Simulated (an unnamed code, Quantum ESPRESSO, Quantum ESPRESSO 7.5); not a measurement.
**Al(100) under a row of overlayers**

Wanted: work-function changes of Al(100) along a row of adsorbates.

Calculated with Quantum ESPRESSO 7.5; plane-wave DFT, PBEsol, GBRV ultrasoft pseudopotentials (geometry by the unnamed code with PAW datasets; geometry under PBE).

**Measured values to reproduce.**

For Al (clean (100) face), “Properties of real metallic surfaces: Effects of density functional semilocality and van der Waals nonlocality” (2017, arxiv:1702.08515) quotes earlier work: work function (clean (100) face) 4.32 eV.

### Step 1. The starting structure

The cell holds 5 atoms: 5 Al. Cell: a = 2.864 Å, b = 2.864 Å, c = 24.100 Å, α = 90.0°, β = 90.0°, γ = 90.0°. It derives from Al. Vacuum lies along c.

Coordinates:

```cif
data_structure
_symmetry_space_group_name_H-M 'P 1'
_symmetry_Int_Tables_number 1
_cell_length_a 2.8638
_cell_length_b 2.8638
_cell_length_c 24.1000
_cell_angle_alpha 90.000
_cell_angle_beta 90.000
_cell_angle_gamma 90.000
_cell_volume 197.65
loop_
_atom_site_label
_atom_site_type_symbol
_atom_site_fract_x
_atom_site_fract_y
_atom_site_fract_z
_atom_site_occupancy
Al1 Al 0.00000 0.00000 0.33195 1
Al2 Al 0.50000 0.50000 0.41598 1
Al3 Al 0.00000 0.00000 0.50000 1
Al4 Al 0.50000 0.50000 0.58402 1
Al5 Al 0.00000 0.00000 0.66805 1
```

This is the clean slab. Each overlayer is one atom a surface cell, set on the hollow site and held there by symmetry.

This run has no spin polarisation although its electron count is odd. A spin-polarised state was not tried and may lie lower.

### Step 2. Geometry from the unnamed code, clean face

A relaxation in the unnamed code fixes the structure of this slab for the runs on it.

Input file input.yaml:

```yaml
crystal:
  lattice:
    - [2.8637824638, 0.0, 0.0]
    - [0.0, 2.8637824638, 0.0]
    - [0.0, 0.0, 24.1]
  atoms:
    - { symbol: Al, position: [0.0, 0.0, 0.3319502075] }
    - { symbol: Al, position: [0.5, 0.5, 0.4159751037] }
    - { symbol: Al, position: [0.0, 0.0, 0.5] }
    - { symbol: Al, position: [0.5, 0.5, 0.5840248963] }
    - { symbol: Al, position: [0.0, 0.0, 0.6680497925] }
kpoints:
  mp_grid: { grid: [8, 8, 1] }
hamiltonian:
  xc: pbe
scf:
  occupations: { method: fermi_dirac, width: 0.1 }
  convergence: { dr2_threshold: 1.0e-08 }
efield:
  axis: 3
  dipole_correction: true
  ramp_position: 0.97
  ramp_width: 0.04
relax:
  f_tol: 0.01
  constraints: [{ sites: [0, 1, 2] }]
output:
  write_potential: true
  write_density: true
  volumetric_format: npy
```

Run with:

```bash
$ dft run input.yaml --threads 2 --pin off --max-ram 4096MiB --backend cpu --events-out ev --progress --plain --runs-dir out
```

Numbers of over 12 decimals in the logs are rounded to 6 here.

The program printed:

```text
Engine: dft, aarch64-unknown-linux-gnu
Pseudopotentials: kind: paw
Pseudopotential: Al, paw, valence charge 3, recommended cutoff 420 eV (normal), Al.paw
Functional definition: PBE
  parameter kappa = 0.804
  parameter beta = 0.066725
  exchange = pbe_x(kappa = kappa, mu = beta*pi^2/3)
  correlation = pbe_c(beta = beta)
Crystal: 5 atoms, lattice volume = 197.650 Å³
Basis set: ecut = 420 eV, 3877 PW (Γ), exchange–correlation on 40×40×324 points (8 copies of the dense FFT grid, shifted against one another)
Bands: 13, of which v1, the nominal top of the filled ones, is band 8 counted from 1 (7 counted from 0)
Symmetry: 8 space group operations
k-points: 15 of 64
Non-local potential: Al, projectors of the file, l = 0: 2, l = 1: 2, l = 2: 1
PAW form: soft (Blöchl's): semilocal exchange-correlation on the pseudo side does not see the compensation charge
PAW one-centre angular grid: Al, 110 points (default); XC on 64 Gauss nodes
Initial density: superposition of atomic densities (neutral atoms: chi_scale 0, normalization atom), corrected by the library's trained network
Initial wavefunctions: pseudopotential atomic-orbital guess
Functional: x = pbe(κ = 0.804, μ = 0.219515), c = pbe(β = 0.066725)
SCF iter   1: F=—  HF=-2686.569276 eV  |F-HF|=—  |Δ(HF+E_count)|=         —  Δρ=1.12e-3  dr2=8.45e-3  ethr=1.77e-3  p=-0.000 e·Å  D=-2.22e-4 V/Å  ΔV_dip=0.01 eV  dr2_dipole=1.23e-5  V_vac-E_F(+/−)=4.10/4.09 eV  ⟨swp⟩=8.2  Hψ=1543  notcnv=0
efield: sawtooth ramp at fractional position 0.9700 (set: `efield.ramp_position`, or a place that a band, a saddle search or an elastic batch's reference lends), width 0.0400; the density the first Hamiltonian is built on has a dipole p = -0.000 e·Å; the dipole correction subtracts the counter field D = -2.22e-4 V/Å, which shifts the + side's vacuum level by +0.01 eV against the − side's; the planar-averaged density in the ramp window peaks in size at 3.6e-5 e/Å³
preconditioner: auto → LDOS  [metal: Δε(μ)=0.025 eV  Ē_g=6.571 eV  σ=0.100 eV  W_gap=0.06  n_scr=12 (ndim 8)  ℏωp=10.2 eV  f_vac=0.464  D(μ)=2.73/eV (n_scr^D=12)  β→1.0]
SCF iter   2: F=—  HF=-2686.568473 eV  |F-HF|=—  |Δ(HF+E_count)|=   8.03e-4  Δρ=5.39e-4  dr2=1.29e-3  ethr=5.64e-5  p=-0.000 e·Å  D=-5.00e-6 V/Å  ΔV_dip=0.00 eV  dr2_dipole=5.43e-7  V_vac-E_F(+/−)=4.22/4.22 eV  ⟨swp⟩=2.5  Hψ=466  notcnv=0  defer=1
SCF iter   3: F=—  HF=-2686.568486 eV  |F-HF|=—  |Δ(HF+E_count)|=   1.33e-5  Δρ=1.23e-4  dr2=1.67e-4  ethr=8.61e-6  p=-0.000 e·Å  D=-1.61e-5 V/Å  ΔV_dip=0.00 eV  dr2_dipole=3.59e-7  V_vac-E_F(+/−)=4.23/4.23 eV  ⟨swp⟩=2.3  Hψ=302  notcnv=0  defer=1
SCF iter   4: F=—  HF=-2686.568491 eV  |F-HF|=—  |Δ(HF+E_count)|=   5.26e-6  Δρ=3.10e-5  dr2=9.90e-6  ethr=1.11e-6  p=-0.000 e·Å  D=-3.74e-6 V/Å  ΔV_dip=0.00 eV  dr2_dipole=1.52e-8  V_vac-E_F(+/−)=4.22/4.22 eV  ⟨swp⟩=2.1  Hψ=269  notcnv=0  defer=1
SCF iter   5: F=—  HF=-2686.568745 eV  |F-HF|=—  |Δ(HF+E_count)|=   2.54e-4  Δρ=5.15e-6  dr2=7.78e-8  ethr=6.60e-8  p=0.000 e·Å  D=5.33e-7 V/Å  ΔV_dip=-0.00 eV  dr2_dipole=8.98e-12  V_vac-E_F(+/−)=4.22/4.22 eV  ⟨swp⟩=2.7  Hψ=328  notcnv=0  defer=1
SCF iter   6: F=—  HF=-2686.568745 eV  |F-HF|=—  |Δ(HF+E_count)|=   1.03e-7  Δρ=1.12e-6  dr2=1.02e-8  ethr=6.67e-11  p=0.000 e·Å  D=2.89e-7 V/Å  ΔV_dip=-0.00 eV  dr2_dipole=1.71e-12  V_vac-E_F(+/−)=4.22/4.22 eV  ⟨swp⟩=10.0  Hψ=1339  notcnv=0
SCF iter   7: F=-2686.568745 eV  HF=-2686.568745 eV  |F-HF|=7.23e-10  |Δ(HF+E_count)|=   7.10e-9  Δρ=2.39e-7  dr2=4.25e-10  ethr=6.67e-11  p=0.000 e·Å  D=1.95e-7 V/Å  ΔV_dip=-0.00 eV  dr2_dipole=2.33e-13  V_vac-E_F(+/−)=4.22/4.22 eV  ⟨swp⟩=8.5  Hψ=1108  notcnv=0
SCF 1 converged in 7 iterations: F = -2686.568745 eV  dr2 = 4.25e-10
  greatest PAW one-centre occupation: 0.475 electrons in one spin orbital (limit 2), on the Al atom at site 0 (counted from 0), in its partial waves of l = 0
relax step   1: F+E_penalty+E_count = -2686.56874533 eV  Δ(F+E_penalty+E_count) = +0.000e0 eV  max|allowed force component| = 1.837e-2 eV/Å  Δτ_max = 0.0000 Å  (7 SCF iters, accepted)
Initial density: handed on by an earlier stage of this run
Initial wavefunctions: those handed on with the density
iter 1 solved again at ethr=8.33e-7 eV; its pass at ethr=3.10e-3 eV (dr2=1.25e-4 eV) is discarded
SCF iter   1: F=—  HF=-2686.568546 eV  |F-HF|=—  |Δ(HF+E_count)|=         —  Δρ=9.02e-5  dr2=1.27e-4  ethr=8.33e-7  p=0.000 e·Å  D=1.94e-7 V/Å  ΔV_dip=-0.00 eV  dr2_dipole=1.16e-5  V_vac-E_F(+/−)=4.22/4.22 eV  ⟨swp⟩=1.7  Hψ=785  notcnv=0  defer=1
efield: sawtooth ramp at fractional position 0.9700 (set: `efield.ramp_position`, or a place that a band, a saddle search or an elastic batch's reference lends), width 0.0400; the density the first Hamiltonian is built on has a dipole p = 0.000 e·Å; the dipole correction subtracts the counter field D = 1.94e-7 V/Å, which shifts the + side's vacuum level by -0.00 eV against the − side's; the planar-averaged density in the ramp window peaks in size at 1.1e-7 e/Å³
preconditioner: auto → LDOS  [metal: Δε(μ)=0.023 eV  Ē_g=6.560 eV  σ=0.100 eV  W_gap=0.06  n_scr=12 (ndim 8)  ℏωp=10.2 eV  f_vac=0.462  D(μ)=2.73/eV (n_scr^D=12)  β→1.0]
SCF iter   2: F=—  HF=-2686.568527 eV  |F-HF|=—  |Δ(HF+E_count)|=   1.82e-5  Δρ=5.14e-5  dr2=2.54e-5  ethr=8.33e-7  p=-0.000 e·Å  D=-1.04e-5 V/Å  ΔV_dip=0.00 eV  dr2_dipole=6.89e-6  V_vac-E_F(+/−)=4.22/4.22 eV  ⟨swp⟩=2.3  Hψ=282  notcnv=0  defer=1
SCF iter   3: F=—  HF=-2686.568779 eV  |F-HF|=—  |Δ(HF+E_count)|=   2.51e-4  Δρ=1.20e-5  dr2=2.14e-6  ethr=1.70e-7  p=0.000 e·Å  D=3.55e-5 V/Å  ΔV_dip=-0.00 eV  dr2_dipole=4.10e-7  V_vac-E_F(+/−)=4.22/4.22 eV  ⟨swp⟩=2.3  Hψ=303  notcnv=0  defer=1
SCF iter   4: F=—  HF=-2686.568778 eV  |F-HF|=—  |Δ(HF+E_count)|=   7.87e-7  Δρ=2.46e-6  dr2=1.23e-7  ethr=1.43e-8  p=0.000 e·Å  D=3.59e-5 V/Å  ΔV_dip=-0.00 eV  dr2_dipole=3.73e-8  V_vac-E_F(+/−)=4.22/4.22 eV  ⟨swp⟩=2.1  Hψ=293  notcnv=0  defer=1
SCF iter   5: F=-2686.568778 eV  HF=-2686.568778 eV  |F-HF|=5.25e-10  |Δ(HF+E_count)|=   1.22e-8  Δρ=4.81e-7  dr2=2.24e-9  ethr=6.67e-11  p=0.000 e·Å  D=3.55e-5 V/Å  ΔV_dip=-0.00 eV  dr2_dipole=7.38e-10  V_vac-E_F(+/−)=4.22/4.22 eV  ⟨swp⟩=7.9  Hψ=1318  notcnv=0
SCF 2 converged in 5 iterations: F = -2686.568778 eV  dr2 = 2.24e-9
  greatest PAW one-centre occupation: 0.475 electrons in one spin orbital (limit 2), on the Al atom at site 4 (counted from 0), in its partial waves of l = 0
relax step   2: F+E_penalty+E_count = -2686.56877773 eV  Δ(F+E_penalty+E_count) = -3.240e-5 eV  max|allowed force component| = 3.815e-3 eV/Å  Δτ_max = 0.0051 Å  (5 SCF iters, accepted)
NSCF: frozen V_eff on 15 k-points
the search or the solves at the SCF's close seem to have found levels that the self-consistency loop had missed (the run counts 1). By its estimate they hold under 1e-12 electrons; where the run keeps them, the occupations were computed again with them
SCF converged after 5 iterations
Free energy (F): -2686.568778 eV
Harris-Foulkes:  -2686.568778 eV  (|F-HF|=5.25e-10)
Internal energy: -2686.483020 eV  (E = F + TS)
E sigma→0 (E₀):  -2686.525899 eV
Entropy (-TS):   -0.085758 eV (-17.152 meV/atom)
Fermi energy:    0.933986 eV
Dipole field:    D = 0.000072 V/Å  (p = 0.000079 e·Å, saw-weighted, corrected)
Work function:   Φ+ = 4.2210 eV   Φ− = 4.2227 eV
Levels:          The Fermi level and band energies are counted from a zero that moves with the ramp; work functions are not
--- Per-component energies (eV) ---
  E_band       = -48.574239
  E_kinetic    = 108.526350
  E_local      = -3301.253309  (includes V_loc(G=0)·N_el)
  E_nonlocal   = 52.267236
  E_hartree    = 1625.358897
  E_xc         = -195.624311
  E_vxc        = -140.682723  (∫ρ·V_xc dr)
  E_paw        = -2336.474996  (= ΣΔE_a)
  E_vpaw       = -18.149493  (= ΣTr[D̂ρ^β])
  E_aug_tail   = -0.000011  (compensation charges beyond the density's cutoff)
  E_efield     = 0.000000  (sawtooth field / dipole correction)
  E_vefield    = -0.000260  (∫n·V_field dr)
  E_ewald      = 1360.717123
  E_smearing   = -0.085758  (= −TS)
  E_closure    = 0.000000  (closes the sum)
  Σ components = -2686.568778   (vs F -2686.568778, Δ=0.00e0)
--- Forces (eV/Å), atoms counted from 1 ---
  atom   1  Al    -0.00000000     0.00000000    -0.01077051
  atom   2  Al    -0.00000000     0.00000000     0.01839936
  atom   3  Al     0.00000000     0.00000000    -0.01170968
  atom   4  Al     0.00000000     0.00000000     0.00381543
  atom   5  Al     0.00000000     0.00000000     0.00025334
  max |Σ_I F_I| component: 1.21e-5 eV/Å
--- Band table (eV; the first three rows and the last of 15) ---
  k-point 0: bands = [... 4 lower, -3.0585, -1.1945, 1.8944, 3.9484, 4.8188, 5.8274, 5.9171, 6.4164, ... 1 higher]
  k-point 1: bands = [... 4 lower, -2.7857, -0.9340, 2.1359, 3.2639, 3.9941, 4.3010, 5.1026, 5.4665, ... 1 higher]
  k-point 2: bands = [... 4 lower, -1.9751, -0.1614, -0.0959, 0.7751, 2.1760, 3.0155, 4.0639, 5.0748, ... 1 higher]
  k-point 14: bands = [... 4 lower, -0.4481, -0.3559, 0.2961, 0.5106, 0.5106, 0.7556, 1.8438, 2.1686, ... 1 higher]
--- Relaxed structure (2 steps of the walk, 2 accepted, 0 SCFs on fresh bases) ---
  F+E_penalty+E_count = -2686.56877773 eV   max|allowed force component| = 3.815e-3 eV/Å
  atoms:
    - { symbol: Al, position: [0.0, 0.0, 0.331950] }
    - { symbol: Al, position: [0.500000, 0.500000, 0.415975] }
    - { symbol: Al, position: [0.0, 0.0, 0.500000] }
    - { symbol: Al, position: [0.500000, 0.500000, 0.583815] }
    - { symbol: Al, position: [0, 0.0, 0.668004] }
```

Elapsed: 8.5 s, on 2 threads of Arm Neoverse N1, shared host; peak memory 0.35 GiB; 16 s of CPU time.

Relaxation path:

```
step  energy less that of the first step (eV)  largest force component (eV/Å)
   1                                   0.0000                          0.0184
   2                                   0.0000                          0.0038
```

Final coordinates:

```xyz
5
Lattice="2.8638 0.0000 0.0000 0.0000 2.8638 0.0000 0.0000 0.0000 24.1000" Properties=species:S:1:pos:R:3
Al    0.0000    0.0000    8.0000
Al    1.4319    1.4319   10.0250
Al    0.0000    0.0000   12.0500
Al    1.4319    1.4319   14.0699
Al    0.0000    0.0000   16.0989
```

 Held were the atoms numbered 1, 2 and 3; the forces quoted are those on the free ones.

This step gave:

* free energy: -2686.5688 eV
* energy at zero smearing: -2686.5259 eV
* smearing term TS: 0.08576 eV
* Fermi energy: 0.9340 eV
* symmetry operations: 8
* work function of the upper face: 4.221 eV
* work function of the lower face: 4.223 eV
* dipole along the normal: 7.90e-5 e·Å

(Part 1 of 7 ends here.)

[Logs are printed without paths, hosts, clocks, repeated set-up lines and the standing remarks that a program may print on its own settings, such as how far it seeks lower states.]

[Hosts, paths, dates, database ids (printed as entryN), source tags and the programs' standing remarks are cut or masked in the printed files.]

[Maps of the electrostatic potential energy from the unnamed code leave out the sawtooth potential of an applied field or a dipole correction, so their vacuum need not be flat; planar profiles and work functions include it.]
